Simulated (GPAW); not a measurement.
## How SnO2 (Cassiterite) absorbs and reflects light

Aim: the dielectric function of SnO2 (Cassiterite), and the optical constants that follow from it.

Calculated with GPAW 26.7.0; DFT, PBE, plane-wave PAW (GPAW data sets), scalar-relativistic, RPA, optical limit.

Most raw output is cut from this account.

## Step 1: The starting structure

The structure is tetragonal, space group P4_2/mnm (No. 136). The conventional cell has a = 4.738 Å, b = 4.738 Å, c = 3.187 Å, α = 90.00°, β = 90.00°, γ = 90.00°. Nearest to Sn lie 6 O at 2.05 to 2.06 Å. Nearest to O lie 3 Sn at 2.05 to 2.06 Å. Farther neighbours and most contacts between anions are not listed.

Coordinates:

```cif
data_structure
_symmetry_space_group_name_H-M 'P 1'
_symmetry_Int_Tables_number 1
_cell_length_a 4.7380
_cell_length_b 4.7380
_cell_length_c 3.1865
_cell_angle_alpha 90.000
_cell_angle_beta 90.000
_cell_angle_gamma 90.000
_cell_volume 71.53
loop_
_atom_site_label
_atom_site_type_symbol
_atom_site_fract_x
_atom_site_fract_y
_atom_site_fract_z
_atom_site_occupancy
Sn1 Sn 0.50000 0.50000 0.50000 1
Sn2 Sn 0.00000 0.00000 0.00000 1
O3 O 0.80710 0.19290 0.50000 1
O4 O 0.69290 0.69290 0.00000 1
O5 O 0.19290 0.80710 0.50000 1
O6 O 0.30710 0.30710 0.00000 1
```

## Step 2: Ground state

First the ground state: is it a metal or has it a gap?

This step: DFT, PBE, plane-wave PAW (GPAW data sets), scalar-relativistic, ground state (GPAW 26.7.0).

The input, gs.py:

```python
from ase import Atoms
from ase.dft.bandgap import bandgap
from gpaw import GPAW, PW, FermiDirac

atoms = Atoms(['Sn', 'Sn', 'O', 'O', 'O', 'O'],
              cell=[[4.738000000000, 0.000000000000, 0.000000000000],
                    [0.000000000000, 4.738000000000, 0.000000000000],
                    [0.000000000000, 0.000000000000, 3.186500000000]],
              scaled_positions=[[0.500000000000, 0.500000000000, 0.500000000000],
                                [0.000000000000, 0.000000000000, 0.000000000000],
                                [0.807100000000, 0.192900000000, 0.500000000000],
                                [0.692900000000, 0.692900000000, 0.000000000000],
                                [0.192900000000, 0.807100000000, 0.500000000000],
                                [0.307100000000, 0.307100000000, 0.000000000000]],
              pbc=[True, True, True])
atoms.calc = GPAW(mode=PW(500), xc='PBE', kpts={'size': (5, 5, 7), 'gamma': True},
                  occupations=FermiDirac(0.05), maxiter=150, txt='gs.txt')
print('energy (eV)', atoms.get_potential_energy())
print('Fermi level (eV)', atoms.calc.get_fermi_level())
print('valence electrons', atoms.calc.get_number_of_electrons())
print('gap (eV)', bandgap(atoms.calc, output=None)[0])
print('direct gap (eV)', bandgap(atoms.calc, direct=True, output=None)[0])
atoms.calc.write('gs.gpw')
```

Command:

```sh
> OMP_NUM_THREADS=1 python gs.py
```

It took 25 s on 1 thread of Intel Xeon 6975P-C (Granite Rapids), shared host; peak memory 0.19 GiB.

Numbers from this step:

| Quantity | Value |
| --- | --- |
| energy | -37.05 eV |
| Fermi energy | 6.726 eV |
| gap on the k-mesh | 1.284 eV |
| direct gap on the mesh | 1.284 eV |
| electrons | 52 |

There is a gap, 1.28 eV on this mesh (points off the mesh can give less), so no carriers' term is needed.

## Step 3: Bands for the response

The response needs many more empty bands than the density does.

This step: DFT, PBE, plane-wave PAW (GPAW data sets), scalar-relativistic, bands at fixed density (GPAW 26.7.0).

The input, nscf.py:

```python
from ase.dft.bandgap import bandgap
from gpaw import GPAW, FermiDirac

calc = GPAW('gs.gpw').fixed_density(kpts={'size': (6, 6, 9), 'gamma': True}, nbands=66, convergence={'bands': 60},
                                    occupations=FermiDirac(0.001), txt='nscf.txt')
print('gap (eV)', bandgap(calc, output=None)[0])
print('direct gap (eV)', bandgap(calc, direct=True, output=None)[0])
print('top band over the Fermi level (eV)', min(calc.get_eigenvalues(kpt=k)[59] for k in range(len(calc.get_ibz_k_points()))) - calc.get_fermi_level())
calc.write('full.gpw', mode='all')
```

Command:

```sh
> OMP_NUM_THREADS=1 python nscf.py
```

Elapsed: 2.2 min, on 1 thread; peak memory 0.32 GiB.

## Step 4: Dielectric function, RPA

Transitions between filled and empty bands, summed over the zone, give the optical response, so mesh, band count and broadening shape it.

The induced potential is part of this response.

This step: DFT, PBE, plane-wave PAW (GPAW data sets), scalar-relativistic, RPA, optical limit (GPAW 26.7.0).

The input, df.py:

```python
from gpaw.response.df import DielectricFunction

df = DielectricFunction('full.gpw', frequencies={'type': 'nonlinear', 'domega0': 0.03, 'omega2': 8},
                        ecut=50,
                        eta=0.15,
                        nbands=60,
                        txt='df.txt')
for direction in ['x', 'z']:
    df.get_dielectric_function(xc='RPA', direction=direction, filename=f'df_{direction}.csv')
```

Command:

```sh
> OMP_NUM_THREADS=1 python df.py
```

Elapsed: 20 s, on 1 thread; peak memory 0.32 GiB.

Read-outs, printed or worked out from the files:

| Property | Result |
| --- | --- |
| electronic dielectric constant ε∞, mean over x, y and z (by symmetry where fewer were run) | 4.253 |

Some rows of df_x.csv (energy; Re and Im without local fields; Re and Im with them):

```text
0.000000, 4.264341, 0.000000, 4.157897, 0.000000
0.429336, 4.282952, 0.013397, 4.176513, 0.013404
0.878195, 4.347508, 0.031568, 4.241144, 0.031632
1.347938, 4.491465, 0.068849, 4.385569, 0.069177
1.840057, 4.852630, 0.300824, 4.749117, 0.303302
2.356191, 4.660905, 0.377930, 4.553090, 0.381439
2.898142, 4.358201, 0.977821, 4.245478, 0.997580
3.467895, 4.285915, 1.157729, 4.153837, 1.194831
4.067647, 4.658081, 1.081403, 4.520875, 1.077737
4.699832, 4.183590, 1.414406, 3.994792, 1.462192
5.367152, 4.902216, 1.750133, 4.721223, 1.768561
6.072622, 4.857146, 2.836169, 4.621592, 2.842949
6.819608, 4.292225, 4.174605, 4.108868, 3.853904
7.611886, 2.476917, 2.700919, 2.310132, 2.752149
8.453705, 3.463889, 2.398906, 3.198761, 2.275382
9.349861, 3.401200, 3.893946, 3.117612, 3.696009
10.305790, 1.315985, 3.665105, 1.342632, 3.514279
11.327680, 1.590117, 2.580438, 1.346680, 2.428874
12.422601, 1.809952, 2.433299, 1.511959, 2.162760
13.598673, 1.720825, 3.362713, 1.692415, 2.752445
```

The Im ε has structure finer than the step of the table below, so its rows give means over 0.25 eV, whole bins alone (the curve runs from 0 to 14.0 eV). Peaks (eV: height): E ∥ x 2.780: 1.34, 3.302: 1.59, 6.930: 4.07, 9.416: 3.88; E ∥ z 8.704: 8.14.

Sum at mesh points, not converged in k; values under the direct gap are tails of Lorentzian lines. Table of Im ε by photon energy; means over each step:

```
photon energy (eV)    E ∥ x    E ∥ z
              0.25  0.00763  0.00507
              0.50   0.0159   0.0103
              0.75   0.0257   0.0158
              1.00   0.0387   0.0219
              1.25   0.0586   0.0289
              1.50   0.0975   0.0371
              1.75    0.218   0.0473
              2.00    0.647   0.0609
              2.25    0.484   0.0807
              2.50    0.545    0.115
              2.75     1.19    0.190
              3.00    0.896    0.427
              3.25     1.40    0.939
              3.50     1.23     1.12
              3.75     1.09    0.862
              4.00     1.03     1.41
              4.25     1.44     1.91
              4.50     1.55     1.36
              4.75     1.41     1.83
              5.00     1.23     1.98
              5.25     1.47     1.82
              5.50     1.78     2.40
              5.75     1.86     2.59
              6.00     2.64     2.80
              6.25     2.82     3.25
              6.50     2.93     2.75
              6.75     3.59     2.95
              7.00     3.93     3.63
              7.25     3.46     3.88
              7.50     2.99     4.37
              7.75     2.54     5.33
              8.00     2.46     5.19
              8.25     2.31     5.55
              8.50     2.39     7.17
              8.75     2.99     8.03
              9.00     3.16     6.96
              9.25     3.31     4.72
              9.50     3.80     4.01
              9.75     3.79     4.42
             10.00     3.81     4.58
             10.25     3.54     4.08
             10.50     3.22     3.73
             10.75     2.80     2.97
             11.00     2.64     2.59
             11.25     2.42     2.33
             11.50     2.53     2.37
             11.75     2.49     2.31
             12.00     2.20     1.96
             12.25     2.02     1.63
             12.50     2.15     1.72
             12.75     2.24     2.02
             13.00     2.30     2.09
             13.25     2.47     2.39
             13.50     2.71     2.81
             13.75     2.92     2.94
```

The reflectivity at normal incidence has structure finer than the step of the table below, so its rows give means over 0.5 eV, whole bins alone (the curve runs from 0 to 14.0 eV). Peaks (eV: height): E ∥ x 1.95: 14.2, 2.66: 15.2, 3.22: 14.9, 4.24: 14.5, 6.93: 20.4, 8.89: 17.3, 10.03: 20.4; E ∥ z 4.07: 19.0, 9.02: 37.8, 10.59: 30.8.

Sum at mesh points, not converged in k. The reflectivity at normal incidence by photon energy; means over each step:

```
photon energy (eV)  E ∥ x (%)  E ∥ z (%)
               0.5       11.8       12.8
               1.0       12.1       13.0
               1.5       12.8       13.3
               2.0       13.4       13.8
               2.5       14.1       14.7
               3.0       13.8       16.4
               3.5       13.0       16.2
               4.0       13.3       17.7
               4.5       13.7       16.5
               5.0       13.5       17.2
               5.5       15.2       18.7
               6.0       17.4       19.4
               6.5       17.9       18.5
               7.0       19.5       21.1
               7.5       15.5       23.2
               8.0       13.2       24.8
               8.5       13.9       30.1
               9.0       16.6       36.1
               9.5       19.0       26.4
              10.0       20.0       28.3
              10.5       18.9       29.7
              11.0       15.5       24.6
              11.5       14.2       19.3
              12.0       12.9       17.3
              12.5       11.5       10.5
              13.0       12.3       12.0
              13.5       14.4       16.1
```

The loss function −Im 1/ε at q → 0 has structure finer than the step of the table below, so its rows give means over 0.5 eV, whole bins alone (the curve runs from 0 to 14.0 eV). Peaks (eV: height): E ∥ x 7.61: 0.213, 12.10: 0.373; E ∥ z 12.18: 0.578.

Sum at mesh points, not converged in k; values under the direct gap are tails of Lorentzian lines. Loss function −Im 1/ε at q → 0 against energy loss; means over each step:

```
energy loss (eV)    E ∥ x    E ∥ z
             0.5   9.2e-4   5.2e-4
             1.0  0.00216  0.00108
             1.5  0.00522  0.00175
             2.0   0.0252  0.00270
             2.5   0.0277  0.00468
             3.0   0.0496   0.0150
             3.5   0.0673   0.0360
             4.0   0.0534   0.0419
             4.5   0.0757   0.0516
             5.0   0.0630   0.0609
             5.5   0.0705   0.0647
             6.0   0.0856   0.0777
             6.5    0.107   0.0874
             7.0    0.150   0.0844
             7.5    0.201   0.0908
             8.0    0.186    0.111
             8.5    0.151    0.104
             9.0    0.164    0.150
             9.5    0.178    0.236
            10.0    0.219    0.222
            10.5    0.282    0.271
            11.0    0.324    0.385
            11.5    0.317    0.422
            12.0    0.356    0.506
            12.5    0.309    0.442
            13.0    0.284    0.349
            13.5    0.261    0.300
```

The Im ε, E ∥ x has structure finer than the step of the table below, so its rows give means over 0.5 eV, whole bins alone (the curve runs from 0 to 14.0 eV). Peaks (eV: height): without local fields 2.78: 1.32, 3.30: 1.54, 6.93: 4.35, 9.89: 4.16; with local fields 2.78: 1.34, 3.30: 1.59, 6.93: 4.07, 9.42: 3.88.

Sum at mesh points, not converged in k; values under the direct gap are tails of Lorentzian lines. Table of Im ε, E ∥ x by photon energy; means over each step:

```
photon energy (eV)  without local fields  with local fields
               0.5                0.0161             0.0161
               1.0                0.0394             0.0395
               1.5                 0.105              0.106
               2.0                 0.528              0.533
               2.5                 0.651              0.656
               3.0                  1.06               1.08
               3.5                  1.25               1.29
               4.0                  1.09               1.10
               4.5                  1.50               1.54
               5.0                  1.27               1.28
               5.5                  1.71               1.73
               6.0                  2.52               2.51
               6.5                  3.17               3.02
               7.0                  4.05               3.82
               7.5                  2.96               2.97
               8.0                  2.51               2.45
               8.5                  2.60               2.46
               9.0                  3.27               3.15
               9.5                  3.97               3.72
              10.0                  4.02               3.76
              10.5                  3.28               3.20
              11.0                  2.67               2.61
              11.5                  2.68               2.50
              12.0                  2.37               2.21
              12.5                  2.43               2.14
              13.0                  2.80               2.31
              13.5                  3.33               2.70
```

At chosen wavelengths:

```
wavelength (nm)   n x    k x  R (%) x   1/α x   n z    k z  R (%) z   1/α z
           1064  2.08  0.012     12.3  7.0 µm  2.13  0.006     13.0   14 µm
            800  2.12  0.025     12.9  2.5 µm  2.15  0.009     13.3  7.1 µm
            532  2.12  0.091     13.0  466 nm  2.22  0.020     14.3  2.1 µm
            405  2.16  0.196     13.8  165 nm  2.38  0.111     16.7  291 nm
            365  2.05  0.321     12.8   91 nm  2.33  0.235     16.4  124 nm
            308  2.12  0.240     13.5  102 nm  2.49  0.302     18.8   81 nm
            248  2.09  0.290     13.3   68 nm  2.31  0.431     17.1   46 nm
```

Below the direct gap, k and the depth come from the tails of the Lorentzian lines, not from transitions.

Rows near the edge hang on the gap, which this functional as a rule makes too small, and phonon-assisted absorption is left out.

## Step 5: Outcome

```yaml
electronic_dielectric_constant_eps_infinity_mean_over_x_y_and_z_by_symmetry_where_fewer_were_run_rpa: 4.25
```

In words: At this level (PBE, RPA) SnO2 has a mean ε∞ = 4.25 and n = 2.06 at 1550 nm (E ∥ x). On the mesh the gap is 1.28 eV and the least direct gap 1.28 eV. Local fields change the static value along x from 4.26 to 4.16 (-2 %). The static values by axis are 4.16 (x), 4.44 (z). Excitons and phonon-assisted transitions are missing; PBE gaps are as a rule too small, which pulls the onset down and ε∞ up. Spin-orbit coupling is left out although heavy atoms are present. In this version of GPAW the matrix elements of the optical limit are incomplete, which can lower ε − 1 by up to a tenth where first-row anions or d states rule, and shift it by more in d metals. The sum runs over mesh points 0.22 Å⁻¹ apart with no interpolation, so peaks are partly noise of the mesh; over so small a direct gap single mesh points weigh heavily, so ε∞, n and their changes from run to run can be far off.

[Machine, clock and banner lines and Python warnings are left out of the logs.]

[Logs are printed without paths, hosts, clocks, repeated set-up lines and the standing remarks that a program may print on its own settings, such as how far it seeks lower states.]

[Hosts, paths, dates, database ids (printed as entryN), source tags and the programs' standing remarks are cut or masked in the printed files.]
